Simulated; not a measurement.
## LiLa2HO3 (Immm): what size, symmetry and threads cost in G0W0

How does the cost of G0W0 grow with the cell? The test case is LiLa2HO3 (Immm).

Method: G0W0 on LDA, plane waves, PAW.

Report form: the programs' logs are mostly left out.

### Step 1. The structure

Symmetry: Immm, No. 71, orthorhombic system. Conventional cell: a = 3.582 Å, b = 3.798 Å, c = 12.931 Å, α = 90.00°, β = 90.00°, γ = 90.00°. Nearest to Li lie 2 H at 1.79 Å and 4 O at 1.90 to 2.29 Å. Nearest to La lie 7 O at 2.41 to 2.66 Å and 2 H at 2.59 Å. Nearest to H lie 2 Li at 1.79 Å and 4 La at 2.59 Å and 4 O at 2.61 Å. O has 2 Li at 1.90 Å and 4 La at 2.51 Å nearest. O has 1 Li at 2.29 Å and 5 La at 2.41 to 2.66 Å nearest. Farther neighbours and most contacts between anions are not listed.

Structure file:

```cif
data_structure
_symmetry_space_group_name_H-M 'Immm'
_symmetry_Int_Tables_number 71
_cell_length_a 3.5817
_cell_length_b 3.7984
_cell_length_c 12.9306
_cell_angle_alpha 90.000
_cell_angle_beta 90.000
_cell_angle_gamma 90.000
_cell_volume 175.92
loop_
_atom_site_label
_atom_site_type_symbol
_atom_site_symmetry_multiplicity
_atom_site_Wyckoff_symbol
_atom_site_fract_x
_atom_site_fract_y
_atom_site_fract_z
_atom_site_occupancy
Li1 Li 2 a 0.00000 0.00000 0.00000 1
La1 La 4 i 0.50000 0.50000 0.86345 1
H1 H 2 b 0.50000 0.00000 0.00000 1
O1 O 2 d 0.00000 0.50000 0.00000 1
O2 O 4 i 0.00000 0.00000 0.82277 1
```

The cell and positions are those that the Materials Project relaxed with its own functionals (PBE, PBE+U or r2SCAN), kept fixed. Spin-orbit coupling is left out unless a step names it. The default PAW set here is soft_2. Its files were made with PBE.

### Step 2. 7 atoms (1×1×1 cells), 4×4×4 mesh

Now the one-shot GW correction: screening in the RPA, then the self-energy of the levels asked for.

Input file input.yaml:

```yaml
crystal:
  lattice:
    - [-1.790848, 1.899197, 6.465288]
    - [1.790848, -1.899197, 6.465288]
    - [1.790848, 1.899197, -6.465288]
  atoms:
    - { symbol: Li, position: [0.0, 0.0, 0.0] }
    - { symbol: La, position: [0.363446, 0.363446, 0.0] }
    - { symbol: La, position: [0.636554, 0.636554, 0.0] }
    - { symbol: H, position: [0.0, 0.5, 0.5] }
    - { symbol: O, position: [0.5, 0.0, 0.5] }
    - { symbol: O, position: [0.822774, 0.822774, 0.0] }
    - { symbol: O, position: [0.177226, 0.177226, 0.0] }
kpoints:
  mp_grid: { grid: [4, 4, 4] }
hamiltonian:
  xc: lda
scf:
  occupations: { method: fixed }
gw:
  n_empty_bands: 92
  ecut_chi: 60.0
  qp_bands: [v1, c1]
  qp_kpoints: band_edges
  screening: { model: contour_deformation }
```

Started as:

```console
dft run input.yaml --threads 16 --pin off --max-ram 36864MiB --backend cpu --events-out ev --progress --plain --runs-dir out
```

Elapsed: 20 s, on 16 threads of Arm Neoverse V1, shared host; peak memory 0.95 GiB; 3.8 min of CPU time.

Numbers from this step:

```yaml
bands_summed: 114
rpa_eps_infinity_on_this_mesh_eigenvalues: 5.065, 5.326, 5.723
plane_waves_in_the_screening_matrix: 101
q_points_in_the_mesh: 64
g0w0_gap_on_the_mesh: 3.489 eV
k_of_the_valence_top: 0, -0.5, -0.5
k_of_the_conduction_bottom: 0.25, 0.25, -0.25
starting_gap_on_the_mesh: 1.775 eV
z_at_the_valence_top: 0.7673
z_at_the_conduction_bottom: 0.8066
least_direct_g0w0_gap_on_the_computed_points: 4.287 eV
```

The gap on the mesh goes from 1.78 eV to 3.49 eV, a correction of +1.71 eV. Between the two edge states, bare exchange in place of the xc potential would open the gap by 9.69 eV, and correlation takes back 7.98 eV.

### Step 3. No symmetry, 4×4×4 mesh

input.yaml, as its differences from that of step 2:

```diff
@@ -13,2 +13,3 @@
     - { symbol: O, position: [0.177226, 0.177226, 0.0] }
+  symmetry: { detect: false }
 kpoints:
```

Run time: 68 s. Hardware: 16 threads; peak memory 1.5 GiB.

This step gave:

```yaml
bands_summed: 114
rpa_eps_infinity_on_this_mesh_eigenvalues: 5.065, 5.326, 5.723
plane_waves_in_the_screening_matrix: 101
g0w0_gap_on_the_mesh: 3.489 eV
k_of_the_valence_top: -0.5, 0, 0
k_of_the_conduction_bottom: 0.25, 0.25, -0.25
starting_gap_on_the_mesh: 1.775 eV
least_direct_g0w0_gap_on_the_computed_points: 4.287 eV
```

Against the run with 4×4×4 mesh, 92 empty bands, screening to 60 eV, the gap moves by +0.000 eV.

### Step 4. 1 thread, 4×4×4 mesh

input.yaml, as its differences from that of step 3:

```diff
@@ -13,3 +13,2 @@
     - { symbol: O, position: [0.177226, 0.177226, 0.0] }
-  symmetry: { detect: false }
 kpoints:
```

Started as:

```console
dft run input.yaml --threads 1 --pin off --max-ram 36864MiB --backend cpu --events-out ev --progress --plain --runs-dir out
```

The job ended after 2.7 min (1 thread; peak memory 0.44 GiB).

This step gave:

```
bands summed                                 : 114
RPA ε∞ on this mesh (eigenvalues)            : 5.065, 5.326, 5.723
plane waves in the screening matrix          : 101
G0W0 gap on the mesh                         : 3.489 eV
k of the valence top                         : 0, -0.5, -0.5
k of the conduction bottom                   : 0.25, 0.25, -0.25
starting gap on the mesh                     : 1.775 eV
least direct G0W0 gap on the computed points : 4.287 eV
```

Against the run with 4×4×4 mesh, 92 empty bands, screening to 60 eV, the gap moves by +0.000 eV.

### Step 5. 2 threads, 4×4×4 mesh

input.yaml is that of step 4.

Started as:

```console
dft run input.yaml --threads 2 --pin off --max-ram 36864MiB --backend cpu --events-out ev --progress --plain --runs-dir out
```

Wall time 84 s (2 threads); peak memory 0.44 GiB.

This step gave:

- bands summed: 114
- RPA ε∞ on this mesh (eigenvalues): 5.065, 5.326, 5.723
- plane waves in the screening matrix: 101
- G0W0 gap on the mesh: 3.489 eV
- k of the valence top: 0, -0.5, -0.5
- k of the conduction bottom: 0.25, 0.25, -0.25
- starting gap on the mesh: 1.775 eV
- least direct G0W0 gap on the computed points: 4.287 eV

Against the run with 4×4×4 mesh, 92 empty bands, screening to 60 eV, the gap moves by +0.000 eV.

### Step 6. 4 threads, 4×4×4 mesh

input.yaml is that of step 5.

Started as:

```console
dft run input.yaml --threads 4 --pin off --max-ram 36864MiB --backend cpu --events-out ev --progress --plain --runs-dir out
```

Wall time 46 s (4 threads); peak memory 0.5 GiB.

(Unchanged from step 4.)

Against the run with 4×4×4 mesh, 92 empty bands, screening to 60 eV, the gap moves by +0.000 eV.

### Step 7. 8 threads, 4×4×4 mesh

input.yaml is that of step 6.

Started as:

```console
dft run input.yaml --threads 8 --pin off --max-ram 36864MiB --backend cpu --events-out ev --progress --plain --runs-dir out
```

Wall time 27 s (8 threads); peak memory 0.64 GiB.

Numbers from this step:

- bands summed: 114
- RPA ε∞ on this mesh (eigenvalues): 5.065, 5.326, 5.723
- plane waves in the screening matrix: 101
- G0W0 gap on the mesh: 3.489 eV
- k of the valence top: 0, -0.5, -0.5
- k of the conduction bottom: 0.25, 0.25, -0.25
- starting gap on the mesh: 1.775 eV
- least direct G0W0 gap on the computed points: 4.287 eV

Against the run with 4×4×4 mesh, 92 empty bands, screening to 60 eV, the gap moves by +0.000 eV.

### Step 8. 14 atoms (2×1×1 cells), 2×4×4 mesh

Input file input.yaml:

```yaml
crystal:
  lattice:
    - [-3.581696, 3.798394, 12.930576]
    - [1.790848, -1.899197, 6.465288]
    - [1.790848, 1.899197, -6.465288]
  atoms:
    - { symbol: Li, position: [0.0, 0.0, 0.0] }
    - { symbol: La, position: [0.181723, 0.363446, 0.0] }
    - { symbol: La, position: [0.318277, 0.636554, 0.0] }
    - { symbol: H, position: [0.0, 0.5, 0.5] }
    - { symbol: O, position: [0.25, 0.0, 0.5] }
    - { symbol: O, position: [0.411387, 0.822774, 0.0] }
    - { symbol: O, position: [0.088613, 0.177226, 0.0] }
    - { symbol: Li, position: [0.5, 0.0, 0.0] }
    - { symbol: La, position: [0.681723, 0.363446, 0.0] }
    - { symbol: La, position: [0.818277, 0.636554, 0.0] }
    - { symbol: H, position: [0.5, 0.5, 0.5] }
    - { symbol: O, position: [0.75, 0.0, 0.5] }
    - { symbol: O, position: [0.911387, 0.822774, 0.0] }
    - { symbol: O, position: [0.588613, 0.177226, 0.0] }
kpoints:
  mp_grid: { grid: [2, 4, 4] }
hamiltonian:
  xc: lda
scf:
  occupations: { method: fixed }
gw:
  n_empty_bands: 184
  ecut_chi: 60.0
  qp_bands: [v1, c1]
  qp_kpoints: band_edges
  screening: { model: contour_deformation }
```

Started as:

```console
dft run input.yaml --threads 16 --pin off --max-ram 36864MiB --backend cpu --events-out ev --progress --plain --runs-dir out
```

Run time: 52 s. Hardware: 16 threads; peak memory 2.4 GiB.

This step gave:

- bands summed: 228
- RPA ε∞ on this mesh (eigenvalues): 5.065, 5.326, 5.723
- plane waves in the screening matrix: 189
- G0W0 gap on the mesh: 3.488 eV
- k of the valence top: 0, -0.5, -0.5
- k of the conduction bottom: -0.5, 0.25, -0.25
- starting gap on the mesh: 1.775 eV
- least direct G0W0 gap on the computed points: 3.496 eV

The gap on the mesh goes from 1.78 eV to 3.49 eV, a correction of +1.71 eV. Between the two edge states, bare exchange in place of the xc potential would open the gap by 9.69 eV, and correlation takes back 7.98 eV.

### Step 9. 28 atoms (2×2×1 cells), 2×2×4 mesh

Input file input.yaml:

```yaml
crystal:
  lattice:
    - [-3.581696, 3.798394, 12.930576]
    - [3.581696, -3.798394, 12.930576]
    - [1.790848, 1.899197, -6.465288]
  atoms:
    - { symbol: Li, position: [0.0, 0.0, 0.0] }
    - { symbol: La, position: [0.181723, 0.181723, 0.0] }
    - { symbol: La, position: [0.318277, 0.318277, 0.0] }
    - { symbol: H, position: [0.0, 0.25, 0.5] }
    - { symbol: O, position: [0.25, 0.0, 0.5] }
    - { symbol: O, position: [0.411387, 0.411387, 0.0] }
    - { symbol: O, position: [0.088613, 0.088613, 0.0] }
    - { symbol: Li, position: [0.0, 0.5, 0.0] }
[... 16 atom lines left out ...]
    - { symbol: H, position: [0.5, 0.75, 0.5] }
    - { symbol: O, position: [0.75, 0.5, 0.5] }
    - { symbol: O, position: [0.911387, 0.911387, 0.0] }
    - { symbol: O, position: [0.588613, 0.588613, 0.0] }
kpoints:
  mp_grid: { grid: [2, 2, 4] }
hamiltonian:
  xc: lda
scf:
  occupations: { method: fixed }
gw:
  n_empty_bands: 368
  ecut_chi: 60.0
  qp_bands: [v1, c1]
  qp_kpoints: band_edges
  screening: { model: contour_deformation }
```

Run time: 4.2 min. Hardware: 16 threads; peak memory 7.2 GiB.

Numbers from this step:

```
bands summed                                 : 456
RPA ε∞ on this mesh (eigenvalues)            : 5.065, 5.326, 5.723
plane waves in the screening matrix          : 373
G0W0 gap on the mesh                         : 3.488 eV
k of the valence top                         : 0, 0, -0.5
k of the conduction bottom                   : -0.5, -0.5, 0.25
starting gap on the mesh                     : 1.775 eV
least direct G0W0 gap on the computed points : 3.496 eV
```

The gap on the mesh goes from 1.78 eV to 3.49 eV, a correction of +1.71 eV. Between the two edge states, bare exchange in place of the xc potential would open the gap by 9.69 eV, and correlation takes back 7.98 eV.

### Step 10. 56 atoms (2×2×2 cells), 2×2×2 mesh

Input file input.yaml:

```yaml
crystal:
  lattice:
    - [-3.581696, 3.798394, 12.930576]
    - [3.581696, -3.798394, 12.930576]
    - [3.581696, 3.798394, -12.930576]
  atoms:
    - { symbol: Li, position: [0.0, 0.0, 0.0] }
    - { symbol: La, position: [0.181723, 0.181723, 0.0] }
    - { symbol: La, position: [0.318277, 0.318277, 0.0] }
    - { symbol: H, position: [0.0, 0.25, 0.25] }
    - { symbol: O, position: [0.25, 0.0, 0.25] }
    - { symbol: O, position: [0.411387, 0.411387, 0.0] }
    - { symbol: O, position: [0.088613, 0.088613, 0.0] }
    - { symbol: Li, position: [0.0, 0.0, 0.5] }
[... 44 atom lines left out ...]
    - { symbol: H, position: [0.5, 0.75, 0.75] }
    - { symbol: O, position: [0.75, 0.5, 0.75] }
    - { symbol: O, position: [0.911387, 0.911387, 0.5] }
    - { symbol: O, position: [0.588613, 0.588613, 0.5] }
kpoints:
  mp_grid: { grid: [2, 2, 2] }
hamiltonian:
  xc: lda
scf:
  occupations: { method: fixed }
gw:
  n_empty_bands: 736
  ecut_chi: 60.0
  qp_bands: [v1, c1]
  qp_kpoints: band_edges
  screening: { model: contour_deformation }
```

Run time: 6.5 min. Hardware: 16 threads; peak memory 15 GiB.

This step gave:

```yaml
bands_summed: 912
rpa_eps_infinity_on_this_mesh_eigenvalues: 5.065, 5.326, 5.723
plane_waves_in_the_screening_matrix: 737
g0w0_gap_on_the_mesh: 3.488 eV
k_of_the_valence_top: 0, 0, 0
k_of_the_conduction_bottom: -0.5, -0.5, -0.5
starting_gap_on_the_mesh: 1.775 eV
least_direct_g0w0_gap_on_the_computed_points: 3.496 eV
```

The gap on the mesh goes from 1.78 eV to 3.49 eV, a correction of +1.71 eV. Between the two edge states, bare exchange in place of the xc potential would open the gap by 9.69 eV, and correlation takes back 7.98 eV.

### Step 11. The runs together

A supercell on the folded mesh samples the same points as the primitive cell, so the gap should stay. Times are wall times on shared hardware, named with each run.

```tsv
run	mesh	irreducible k	bands	screening plane waves	threads	gap (eV)	time	CPU time	host memory (GiB)
7 atoms (1×1×1 cells)	4×4×4	18	114	101	16	3.489	20 s	3.8 min	0.95
no symmetry	4×4×4	36	114	101	16	3.489	68 s	13 min	1.5
1 thread	4×4×4	18	114	101	1	3.489	2.7 min	2.7 min	0.44
2 threads	4×4×4	18	114	101	2	3.489	84 s	2.7 min	0.44
4 threads	4×4×4	18	114	101	4	3.489	46 s	2.8 min	0.50
8 threads	4×4×4	18	114	101	8	3.489	27 s	3.1 min	0.64
14 atoms (2×1×1 cells)	2×4×4	14	228	189	16	3.488	52 s	12 min	2.4
28 atoms (2×2×1 cells)	2×2×4	12	456	373	16	3.488	4.2 min	60 min	7.2
56 atoms (2×2×2 cells)	2×2×2	5	912	737	16	3.488	6.5 min	1.6 h	15
```

### Step 12. Results

```
7 atoms (1×1×1 cells)  : 20 s, gap 3.49 eV
no symmetry            : 68 s, gap 3.49 eV
1 thread               : 2.7 min, gap 3.49 eV
2 threads              : 84 s, gap 3.49 eV
4 threads              : 46 s, gap 3.49 eV
8 threads              : 27 s, gap 3.49 eV
14 atoms (2×1×1 cells) : 52 s, gap 3.49 eV
28 atoms (2×2×1 cells) : 4.2 min, gap 3.49 eV
56 atoms (2×2×2 cells) : 6.5 min, gap 3.49 eV
```

In words: From 7 to 56 atoms the gap stays within 0.001 eV, while the time grows 20-fold. Without symmetry the mesh holds 36 points in place of 18, the run takes 3.5 times as long and the gap changes by +0.000 eV. Going from 1 to 16 threads speeds the run 8.2-fold, an efficiency of about 51 %. The host was shared, so single times are good to a factor of about two.

[Paths, hosts, dates, memory and timing lines, banners, echoed tables and standing remarks are left out of the program output.]

[Logs are printed without paths, hosts, clocks, repeated set-up lines and the standing remarks that a program may print on its own settings, such as how far it seeks lower states.]

[Runs of the session that timed out or met a known fault of the program may be left out.]

[Cells called generated may have been cut or substituted from an entry of the Crystallography Open Database or the Materials Project.]

[Hosts, paths, dates, database ids (printed as entryN), source tags and the programs' standing remarks are cut or masked in the printed files.]
